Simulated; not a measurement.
**Strain and the band edges of ZrO2**

What does a small strain do to the gap and valleys of ZrO2? The cell was relaxed beforehand at this level; its volume lies 0.6 % under that of the starting entry.

Calculated with an electronic-structure code; DFT PBEsol, scalar-relativistic, plane waves, PAW; PAW set soft_1.

## 1. The starting structure

It takes space group P4_2/nmc (No. 137, tetragonal). The conventional cell has a = 3.584 Å, b = 3.584 Å, c = 5.179 Å, α = 90.00°, β = 90.00°, γ = 90.00°. Zr has 8 O at 2.07 to 2.37 Å nearest. O has 4 Zr at 2.07 to 2.37 Å nearest. Farther neighbours and most contacts between anions are not listed.

## 2. Tight relaxation

The runs that follow take small differences, which need a base closer to rest than an ordinary relaxation gives.

File input.yaml:

```yaml
crystal:
  lattice:
    - [3.5844278477, 0.0, 0.0]
    - [0.0, 3.5844278477, 0.0]
    - [0.0, 0.0, 5.1787548751]
  atoms:
    - { symbol: Zr, position: [0.0, 0.0, 0.0] }
    - { symbol: Zr, position: [0.5, 0.5, 0.5] }
    - { symbol: O, position: [0.0, 0.5, 0.201231547] }
    - { symbol: O, position: [0.0, 0.5, 0.701231547] }
    - { symbol: O, position: [0.5, 0.0, 0.298768453] }
    - { symbol: O, position: [0.5, 0.0, 0.798768453] }
kpoints:
  mp_grid: { grid: [6, 6, 4] }
hamiltonian:
  xc: pbesol
  pseudopotentials: { kind: paw, paw: { folder: soft_1 }, xc_functional: pbe }
scf:
  occupations: { method: fixed }
output:
  forces: true
  stress: true
  eigenvalues: true
  write_density: true
  write_potential: true
  elf: true
  volumetric_format: npy
basis:
  ecutwfc: 600.0
relax:
  adjacent_minimum: "off"
  f_tol: 0.001
  max_steps: 60
  cell: { stress_tol: 0.01 }
```

Command:

```bash
> dft run input.yaml --threads 8 --pin off --max-ram 16384MiB --backend cpu --events-out ev --progress --plain --runs-dir out
```

Numbers of over 12 decimals in the logs are rounded to 6 here.

Log:

```text
Engine: dft, aarch64-unknown-linux-gnu
Pseudopotentials: kind: paw
Pseudopotential: Zr, paw, valence charge 12, recommended cutoff 420 eV (normal), soft_1/Zr.paw
Pseudopotential: O, paw, valence charge 6, recommended cutoff 420 eV (normal), soft_1/O.paw
Functional definition: PBEsol
  exchange = pbesol_x
  correlation = pbesol_c
Crystal: 6 atoms, lattice volume = 66.537 Å³
[...]
cell:  # Å, volume = 66.5332 Å³
    - [3.584438, 0, 0]
    - [0, 3.584438, 0]
    - [0, 0, 5.178411]
  atoms:
    - { symbol: Zr, position: [0, 0, 0] }
    - { symbol: Zr, position: [0.500000, 0.500000, 0.500000] }
    - { symbol: O, position: [0, 0.500000, 0.201215] }
    - { symbol: O, position: [0, 0.500000, 0.701215] }
    - { symbol: O, position: [0.500000, 0, 0.298785] }
    - { symbol: O, position: [0.500000, 0.0, 0.798785] }
[key lines of the parts left out:]
SCF converged after 4 iterations
Free energy (F): -10511.465605 eV
Fermi energy:    11.191927 eV
P = ⅓ Tr σ = 0.0009 GPa (0.009 kbar)
```

The job ended after 5.5 s (8 threads of Arm Neoverse V1, shared host; peak memory 0.54 GiB).

Little changed from the start: no atom moved by 0.005 Å and no cell edge by 0.1 %.

A gap read on the k-mesh alone can miss the band edges.

Numbers from this step:

```yaml
free_energy: -10511.4656 eV
pressure: 9.09e-4 GPa
energy_per_atom: -1751.9109 eV
volume_per_atom: 11.09 Å³/atom
vbm_k: 0.1667, 0.1667, 0
cbm_k: 0, 0, 0
gap_on_the_ground_state_mesh: 4.024 eV
direct_gap_on_the_ground_state_mesh: 4.123 eV
```

## 3. Effective masses

Central differences along 13 directions give the curvature at each extremum. Two step lengths are used, which the caption names.

File input.yaml:

```yaml
crystal:
  lattice:
    - [3.5844375857, 0.0, 0.0]
    - [0.0, 3.5844375857, 0.0]
    - [0.0, 0.0, 5.1784108663]
  atoms:
    - { symbol: Zr, position: [0.0, 0.0, 0.0] }
    - { symbol: Zr, position: [0.5, 0.5, 0.5] }
    - { symbol: O, position: [0.0, 0.5, 0.2012147424] }
    - { symbol: O, position: [0.0, 0.5, 0.7012147424] }
    - { symbol: O, position: [0.5, 0.0, 0.2987852576] }
    - { symbol: O, position: [0.5, 0.0, 0.7987852576] }
kpoints:
  mp_grid: { grid: [6, 6, 4] }
hamiltonian:
  xc: pbesol
  pseudopotentials: { kind: paw, paw: { folder: soft_1 }, xc_functional: pbe }
scf:
  occupations: { method: gaussian, width: 0.01 }
  n_extra_bands: 12
output:
  eigenvalues: true
  eigenstates:
    kpoints:
      - [0.0, 0.0, 0.0]
      - [0.004563848, 0.0, 0.0]
      - [0.0, 0.004563848, 0.0]
      - [0.0, 0.0, 0.006593357]
      - [0.003227128, 0.003227128, 0.0]
      - [0.003227128, -0.003227128, 0.0]
      - [0.003227128, 0.0, 0.004662208]
      - [0.003227128, 0.0, -0.004662208]
      [... 204 more points cut here ...]
basis:
  ecutwfc: 600.0
checkpoint:
  read: start.run
  write: ck
  compress: false
  write_wavefunctions: false
  write_every: 100000
```

Log:

```text
Warning: checkpoint.read: basis.xc_grid differs: saved 2, current 1 (points along each axis for each point of the dense box; where the key is left out runs that use forces, runs that use the stress, dielectric runs by a finite field, finite-displacement phonons, runs of phonons.displacement_patterns under a GGA or a meta-GGA, phonons by method: dfpt, dielectric runs by the response, runs on support functions, runs on [...]
[...]
--- Band table (eV; the first three rows and the last of 30) ---
  k-point 0: bands = [... 20 lower, 10.5788, 11.0806, 11.0927, 11.0927, 15.2162, 15.7208, 16.4108, 16.4941, ... 8 higher]
  k-point 1: bands = [... 20 lower, 10.3908, 10.3908, 11.1373, 11.1373, 15.3759, 15.9654, 16.2728, 16.4663, ... 8 higher]
  k-point 2: bands = [... 20 lower, 10.7126, 10.7126, 11.1816, 11.1816, 15.7944, 15.7944, 16.3952, 16.3952, ... 8 higher]
  k-point 29: bands = [... 20 lower, 9.7912, 9.7912, 11.1674, 11.1674, 16.4061, 16.4061, 16.8277, 16.8277, ... 8 higher]
[key lines of the parts left out:]
SCF converged after 2 iterations
Free energy (F): -10511.465617 eV
Fermi energy:    13.204066 eV
```

Elapsed: 5.8 s, on 8 threads; peak memory 0.69 GiB.

Numbers from this step:

* gap: 4.004 eV
* least direct gap at the extrema: 4.123 eV

Principal masses from central differences at 0.008 and 0.03 1/Å; none where several bands meet, where no mass tensor could be fitted or where the gap at the point is too small for a parabola. Band extrema:

| band | point | k1 | k2 | k3 | valleys in the zone | degeneracy | E - E_VBM (eV) | direct gap there (eV) | m1 (m_e) | m2 (m_e) | m3 (m_e) | DOS mass of one valley (m_e) | conductivity mass (m_e) | non-parabolicity (1/eV) |
| --- | --- | --- | --- | --- | --- | --- | --- | --- | --- | --- | --- | --- | --- | --- |
| conduction | Γ | 0 | 0 | 0 | 1 | 1 | 4.004 | 4.123 | 0.573 | 0.573 | 2.15 | 0.89 | 0.758 | - |
| conduction | X | 0 | -0.5 | 0 | 2 | 2 | 4.428 | 4.55 | - | - | - | - | - | - |
| valence | Γ-M 0.43 | 0.2163 | 0.2163 | 0 | 4 | 1 | 0 | 4.804 | 0.69 | 2.3 | 14.1 | 2.82 | 1.54 | - |
| valence | Z | 0 | 0 | -0.5 | 1 | 2 | -0.0305 | 4.613 | - | - | - | - | - | - |

The refined gap is 4.004 eV, 20 meV under the value on the ground-state mesh, which misses an extremum.

## 4. Strained cell: uniform, +0.5 %

Uniform scaling of the cell gives the volume potentials and the stiffness against it.

The cell differs from the one that the last finished run ended in (a 3.584 → 3.602 Å, b 3.584 → 3.602 Å, c 5.178 → 5.204 Å).

File input.yaml:

```yaml
crystal:
  lattice:
    - [3.6023597737, 0.0, 0.0]
    - [0.0, 3.6023597737, 0.0]
    - [0.0, 0.0, 5.2043029206]
  atoms:
    - { symbol: Zr, position: [0.0, 0.0, 0.0] }
    - { symbol: Zr, position: [0.5, 0.5, 0.5] }
    - { symbol: O, position: [0.0, 0.5, 0.2012147424] }
    - { symbol: O, position: [0.0, 0.5, 0.7012147424] }
    - { symbol: O, position: [0.5, 0.0, 0.2987852576] }
    - { symbol: O, position: [0.5, 0.0, 0.7987852576] }
kpoints:
  mp_grid: { grid: [4, 4, 4] }
hamiltonian:
  xc: pbesol
  pseudopotentials: { kind: paw, paw: { folder: soft_1 }, xc_functional: pbe }
scf:
  occupations: { method: gaussian, width: 0.01 }
  n_extra_bands: 9
output:
  forces: true
  stress: true
  eigenvalues: true
  eigenstates:
    kpoints:
      - [0.0, 0.0, 0.0]
      - [0.0, 0.5, 0.0]
      - [0.5, 0.0, 0.0]
      - [-0.21627841, -0.21627841, 0.0]
      - [-0.21627841, 0.21627841, 0.0]
  write_potential: true
  volumetric_format: npy
basis:
  ecutwfc: 600.0
relax:
  adjacent_minimum: "off"
  f_tol: 0.002
  max_steps: 30
```

Log:

```text
[...]
--- Relaxed structure (4 steps of the walk, 4 accepted, 0 SCFs on fresh bases) ---
  F+E_penalty+E_count = -10511.45674857 eV   max|allowed force component| = 1.922e-3 eV/Å
  atoms:
    - { symbol: Zr, position: [0, 0, 0] }
    - { symbol: Zr, position: [0.500000, 0.500000, 0.500000] }
    - { symbol: O, position: [0, 0.500000, 0.198184] }
    - { symbol: O, position: [0, 0.500000, 0.698184] }
    - { symbol: O, position: [0.500000, 0, 0.301816] }
    - { symbol: O, position: [0.500000, 0, 0.801816] }
[key lines of the parts left out:]
SCF converged after 4 iterations
Free energy (F): -10511.456749 eV
Fermi energy:    12.954710 eV
P = ⅓ Tr σ = -2.8278 GPa (-28.278 kbar)
```

Elapsed: 3.4 s, on 8 threads; peak memory 0.51 GiB.

The steps of the relaxation:

| step | energy less that of the first step (eV) | largest force component (eV/Å) |
| --- | --- | --- |
| 1 | 0.0000 | 0.0740 |
| 2 | -0.0013 | 0.0508 |
| 3 | -0.0024 | 0.0028 |
| 4 | -0.0024 | 0.0019 |

The run keeps the 16 symmetry operations that it works with, so distortions that break them were not tested.

The atoms that moved most (Å):

| atom | dx | dy | dz | length |
| --- | --- | --- | --- | --- |
| O4 | 0.000 | 0.000 | -0.016 | 0.016 |
| O3 | 0.000 | 0.000 | -0.016 | 0.016 |
| O5 | 0.000 | 0.000 | 0.016 | 0.016 |
| O6 | 0.000 | 0.000 | 0.016 | 0.016 |

The relaxed structure:

```xyz
6
Lattice="3.6024 0.0000 0.0000 0.0000 3.6024 0.0000 0.0000 0.0000 5.2043" Properties=species:S:1:pos:R:3 pbc="T T T"
Zr    0.0000    0.0000    0.0000
Zr    1.8012    1.8012    2.6022
O     0.0000    1.8012    1.0314
O     0.0000    1.8012    3.6336
O     1.8012    0.0000    1.5707
O     1.8012    0.0000    4.1729
```

From the run's Fermi level; bands 1 to 24 are filled. Levels at the listed points:

| k1 | k2 | k3 | band 22 (eV) | band 23 (eV) | band 24 (eV) | band 25 (eV) | band 26 (eV) | band 27 (eV) |
| --- | --- | --- | --- | --- | --- | --- | --- | --- |
| 0 | 0 | 0 | -2.117 | -2.117 | -2.111 | 1.983 | 2.501 | 3.225 |
| 0 | 0.5 | 0 | -3.429 | -2.099 | -2.099 | 2.396 | 2.396 | 3.372 |
| 0.5 | 0 | 0 | -3.429 | -2.099 | -2.099 | 2.396 | 2.396 | 3.372 |
| -0.2163 | -0.2163 | 0 | -2.342 | -2.163 | -1.973 | 2.809 | 2.98 | 3.084 |
| -0.2163 | 0.2163 | 0 | -2.342 | -2.163 | -1.973 | 2.809 | 2.98 | 3.084 |

The pressure is -2.83 GPa.

From the first step to the last the energy fell by 0.002 eV, and the largest move was 0.016 Å (O3 and 3 other atoms alike).

## 5. Strained cell: uniform, -0.5 %

The same strain reversed: the difference of the two runs gives the linear term.

The cell differs from the one that the last finished run ended in (a 3.602 → 3.567 Å, b 3.602 → 3.567 Å, c 5.204 → 5.153 Å).

input.yaml: that of step 4 with these lines changed.

```diff
@@ -2,5 +2,5 @@
   lattice:
-    - [3.6023597737, 0.0, 0.0]
-    - [0.0, 3.6023597737, 0.0]
-    - [0.0, 0.0, 5.2043029206]
+    - [3.5665153978, 0.0, 0.0]
+    - [0.0, 3.5665153978, 0.0]
+    - [0.0, 0.0, 5.1525188119]
   atoms:
```

Log:

```text
[...]
Crystal: 6 atoms, lattice volume = 65.540 Å³
Basis set: ecut = 600 eV, 2189 PW (Γ), exchange–correlation on 60×60×90 points (8 copies of the dense FFT grid, shifted against one another)
Bands: 33, of which v1, the nominal top of the filled ones, is band 24 counted from 1 (23 counted from 0)
Symmetry: 16 space group operations
[...]
--- Relaxed structure (4 steps of the walk, 4 accepted, 0 SCFs on fresh bases) ---
  F+E_penalty+E_count = -10511.45626988 eV   max|allowed force component| = 1.251e-4 eV/Å
  atoms:
    - { symbol: Zr, position: [0, 0, 0] }
    - { symbol: Zr, position: [0.500000, 0.500000, 0.5] }
    - { symbol: O, position: [0, 0.500000, 0.204292] }
    - { symbol: O, position: [0, 0.500000, 0.704292] }
    - { symbol: O, position: [0.500000, 0, 0.295708] }
    - { symbol: O, position: [0.500000, 0, 0.795708] }
[key lines of the parts left out:]
SCF converged after 4 iterations
Free energy (F): -10511.456270 eV
Fermi energy:    13.480733 eV
P = ⅓ Tr σ = 3.0572 GPa (30.572 kbar)
```

It took 3.3 s on 8 threads; peak memory 0.5 GiB; 21 s of CPU time.

Relaxation path:

| step | energy less that of the first step (eV) | largest force component (eV/Å) |
| --- | --- | --- |
| 1 | 0.0000 | 0.0755 |
| 2 | -0.0012 | 0.0513 |
| 3 | -0.0023 | 0.0029 |
| 4 | -0.0023 | 0.0001 |

Forces are held to the 16 operations that the run works with; a distortion that breaks them can't arise in this run.

The atoms that moved most (Å):

| atom | dx | dy | dz | length |
| --- | --- | --- | --- | --- |
| O4 | 0.000 | 0.000 | 0.016 | 0.016 |
| O3 | 0.000 | 0.000 | 0.016 | 0.016 |
| O6 | 0.000 | 0.000 | -0.016 | 0.016 |
| O5 | 0.000 | 0.000 | -0.016 | 0.016 |

The relaxed structure:

```xyz
6
Lattice="3.5665 0.0000 0.0000 0.0000 3.5665 0.0000 0.0000 0.0000 5.1525" Properties=species:S:1:pos:R:3 pbc="T T T"
Zr    0.0000    0.0000    0.0000
Zr    1.7833    1.7833    2.5763
O     0.0000    1.7833    1.0526
O     0.0000    1.7833    3.6289
O     1.7833    0.0000    1.5236
O     1.7833    0.0000    4.0999
```

From the run's Fermi level; bands 1 to 24 are filled. Levels at the listed points:

| k1 | k2 | k3 | band 22 (eV) | band 23 (eV) | band 24 (eV) | band 25 (eV) | band 26 (eV) | band 27 (eV) |
| --- | --- | --- | --- | --- | --- | --- | --- | --- |
| 0 | 0 | 0 | -2.159 | -2.127 | -2.127 | 2.018 | 2.51 | 3.107 |
| 0 | 0.5 | 0 | -3.5 | -2.151 | -2.151 | 2.453 | 2.453 | 3.436 |
| 0.5 | 0 | 0 | -3.5 | -2.151 | -2.151 | 2.453 | 2.453 | 3.436 |
| -0.2163 | -0.2163 | 0 | -2.275 | -2.152 | -2.033 | 2.788 | 3.053 | 3.089 |
| -0.2163 | 0.2163 | 0 | -2.275 | -2.152 | -2.033 | 2.788 | 3.053 | 3.089 |

The pressure is 3.06 GPa.

## 6. Strained cell: along x, +0.5 %

A stretch along x gives the potentials and stresses for that axis.

The cell differs from the one that the last finished run ended in (a 3.567 → 3.602 Å, b 3.567 → 3.584 Å, c 5.153 → 5.178 Å).

input.yaml: that of step 5 with these lines changed.

```diff
@@ -2,5 +2,5 @@
   lattice:
-    - [3.5665153978, 0.0, 0.0]
-    - [0.0, 3.5665153978, 0.0]
-    - [0.0, 0.0, 5.1525188119]
+    - [3.6023597737, 0.0, 0.0]
+    - [0.0, 3.5844375857, 0.0]
+    - [0.0, 0.0, 5.1784108663]
   atoms:
```

Log:

```text
[...]
Crystal: 6 atoms, lattice volume = 66.866 Å³
Basis set: ecut = 600 eV, 2213 PW (Γ), exchange–correlation on 60×60×90 points (8 copies of the dense FFT grid, shifted against one another)
Bands: 33, of which v1, the nominal top of the filled ones, is band 24 counted from 1 (23 counted from 0)
Symmetry: 8 space group operations
[...]
F+E_penalty+E_count = -10511.46376170 eV   max|allowed force component| = 3.149e-4 eV/Å
  atoms:
    - { symbol: Zr, position: [0.0, 0, -0.000351657] }
    - { symbol: Zr, position: [0.500000, 0.500000, 0.500352] }
    - { symbol: O, position: [0.0, 0.500000, 0.200702] }
    - { symbol: O, position: [0.0, 0.500000, 0.700235] }
    - { symbol: O, position: [0.500000, 0, 0.299298] }
    - { symbol: O, position: [0.500000, 0, 0.799765] }
[key lines of the parts left out:]
SCF converged after 5 iterations
Free energy (F): -10511.463762 eV
Fermi energy:    13.124330 eV
P = ⅓ Tr σ = -1.0753 GPa (-10.753 kbar)
```

Run time: 4.3 s. Hardware: 8 threads; peak memory 0.53 GiB; 29 s of CPU time.

The steps of the relaxation:

| step | energy less that of the first step (eV) | largest force component (eV/Å) |
| --- | --- | --- |
| 1 | 0.0000 | 0.0852 |
| 2 | -0.0003 | 0.0306 |
| 3 | -0.0003 | 0.0122 |
| 4 | -0.0004 | 0.0003 |

The run keeps the 8 symmetry operations that it works with, so distortions that break them were not tested.

Final coordinates:

```xyz
6
Lattice="3.6024 0.0000 0.0000 0.0000 3.5844 0.0000 0.0000 0.0000 5.1784" Properties=species:S:1:pos:R:3 pbc="T T T"
Zr    0.0000    0.0000   -0.0018
Zr    1.8012    1.7922    2.5910
O     0.0000    1.7922    1.0393
O     0.0000    1.7922    3.6261
O     1.8012    0.0000    1.5499
O     1.8012    0.0000    4.1415
```

From the run's Fermi level; bands 1 to 24 are filled. Levels at the listed points:

| k1 | k2 | k3 | band 22 (eV) | band 23 (eV) | band 24 (eV) | band 25 (eV) | band 26 (eV) | band 27 (eV) |
| --- | --- | --- | --- | --- | --- | --- | --- | --- |
| 0 | 0 | 0 | -2.131 | -2.113 | -2.103 | 1.987 | 2.506 | 3.217 |
| 0 | 0.5 | 0 | -3.439 | -2.107 | -2.107 | 2.425 | 2.425 | 3.388 |
| 0.5 | 0 | 0 | -3.452 | -2.088 | -2.088 | 2.392 | 2.392 | 3.401 |
| -0.2163 | -0.2163 | 0 | -2.299 | -2.161 | -1.974 | 2.804 | 3.002 | 3.083 |
| -0.2163 | 0.2163 | 0 | -2.299 | -2.161 | -1.974 | 2.804 | 3.002 | 3.083 |

First to last step the energy falls by 0.000 eV; the largest move, 0.005 Å, is that of O6 and 1 other atom alike.

## 7. Strained cell: along x, -0.5 %

The same strain reversed: the difference of the two runs gives the linear term.

The cell differs from the one that the last finished run ended in (a 3.602 → 3.567 Å).

input.yaml: that of step 6 with these lines changed.

```diff
@@ -2,3 +2,3 @@
   lattice:
-    - [3.6023597737, 0.0, 0.0]
+    - [3.5665153978, 0.0, 0.0]
     - [0.0, 3.5844375857, 0.0]
```

Log:

```text
[...]
Crystal: 6 atoms, lattice volume = 66.201 Å³
Basis set: ecut = 600 eV, 2193 PW (Γ), exchange–correlation on 60×60×90 points (8 copies of the dense FFT grid, shifted against one another)
Bands: 33, of which v1, the nominal top of the filled ones, is band 24 counted from 1 (23 counted from 0)
Symmetry: 8 space group operations
[...]
--- Relaxed structure (4 steps of the walk, 4 accepted, 0 SCFs on fresh bases) ---
  F+E_penalty+E_count = -10511.46366359 eV   max|allowed force component| = 4.210e-4 eV/Å
  atoms:
    - { symbol: Zr, position: [0, 0.0, 0.000334753] }
    - { symbol: Zr, position: [0.5, 0.5, 0.499665] }
    - { symbol: O, position: [0, 0.5, 0.201635] }
    - { symbol: O, position: [0, 0.5, 0.702153] }
    - { symbol: O, position: [0.5, 0.0, 0.298365] }
    - { symbol: O, position: [0.5, 0.0, 0.797847] }
[key lines of the parts left out:]
SCF converged after 5 iterations
Free energy (F): -10511.463664 eV
Fermi energy:    13.302111 eV
P = ⅓ Tr σ = 1.1292 GPa (11.292 kbar)
```

Wall time 4.2 s (8 threads); peak memory 0.53 GiB; 29 s of CPU time.

Hardly anything moved in the relaxation; the energy changed by under 0.2 meV an atom.

From the run's Fermi level; bands 1 to 24 are filled. Levels at the listed points:

| k1 | k2 | k3 | band 22 (eV) | band 23 (eV) | band 24 (eV) | band 25 (eV) | band 26 (eV) | band 27 (eV) |
| --- | --- | --- | --- | --- | --- | --- | --- | --- |
| 0 | 0 | 0 | -2.162 | -2.127 | -2.109 | 2.02 | 2.511 | 3.18 |
| 0 | 0.5 | 0 | -3.484 | -2.138 | -2.138 | 2.428 | 2.428 | 3.425 |
| 0.5 | 0 | 0 | -3.471 | -2.158 | -2.158 | 2.464 | 2.464 | 3.41 |
| -0.2163 | -0.2163 | 0 | -2.315 | -2.151 | -2.027 | 2.802 | 3.036 | 3.094 |
| -0.2163 | 0.2163 | 0 | -2.315 | -2.151 | -2.027 | 2.802 | 3.036 | 3.094 |

## 8. Strained cell: along z, +0.5 %

A stretch along z gives the potentials and stresses for that axis.

The cell differs from the one that the last finished run ended in (a 3.567 → 3.584 Å, c 5.178 → 5.204 Å).

input.yaml: that of step 7 with these lines changed.

```diff
@@ -2,5 +2,5 @@
   lattice:
-    - [3.5665153978, 0.0, 0.0]
+    - [3.5844375857, 0.0, 0.0]
     - [0.0, 3.5844375857, 0.0]
-    - [0.0, 0.0, 5.1784108663]
+    - [0.0, 0.0, 5.2043029206]
   atoms:
```

Log:

```text
[...]
Crystal: 6 atoms, lattice volume = 66.866 Å³
Basis set: ecut = 600 eV, 2213 PW (Γ), exchange–correlation on 60×60×90 points (8 copies of the dense FFT grid, shifted against one another)
Bands: 33, of which v1, the nominal top of the filled ones, is band 24 counted from 1 (23 counted from 0)
Symmetry: 16 space group operations
[...]
--- Relaxed structure (4 steps of the walk, 4 accepted, 0 SCFs on fresh bases) ---
  F+E_penalty+E_count = -10511.46408386 eV   max|allowed force component| = 7.520e-4 eV/Å
  atoms:
    - { symbol: Zr, position: [0, 0, 0] }
    - { symbol: Zr, position: [0.5, 0.5, 0.5] }
    - { symbol: O, position: [0, 0.5, 0.199515] }
    - { symbol: O, position: [0, 0.5, 0.699515] }
    - { symbol: O, position: [0.5, 0, 0.300485] }
    - { symbol: O, position: [0.5, 0, 0.800485] }
[key lines of the parts left out:]
SCF converged after 3 iterations
Free energy (F): -10511.464084 eV
Fermi energy:    13.124134 eV
P = ⅓ Tr σ = -0.6925 GPa (-6.925 kbar)
```

Wall time 3.5 s (8 threads); peak memory 0.5 GiB; 21 s of CPU time.

From the run's Fermi level; bands 1 to 24 are filled. Levels at the listed points:

| k1 | k2 | k3 | band 22 (eV) | band 23 (eV) | band 24 (eV) | band 25 (eV) | band 26 (eV) | band 27 (eV) |
| --- | --- | --- | --- | --- | --- | --- | --- | --- |
| 0 | 0 | 0 | -2.163 | -2.108 | -2.108 | 2.023 | 2.514 | 3.252 |
| 0 | 0.5 | 0 | -3.454 | -2.142 | -2.142 | 2.439 | 2.439 | 3.402 |
| 0.5 | 0 | 0 | -3.454 | -2.142 | -2.142 | 2.439 | 2.439 | 3.402 |
| -0.2163 | -0.2163 | 0 | -2.354 | -2.149 | -2.019 | 2.817 | 3.02 | 3.101 |
| -0.2163 | 0.2163 | 0 | -2.354 | -2.149 | -2.019 | 2.817 | 3.02 | 3.101 |

(Continued in part 2 of 2.)

[Launcher and loader lines and one remark on files are left out of these logs.]

[Logs are printed without paths, hosts, clocks, repeated set-up lines and the standing remarks that a program may print on its own settings, such as how far it seeks lower states.]

[Hosts, paths, dates, database ids (printed as entryN), source tags and the programs' standing remarks are cut or masked in the printed files.]
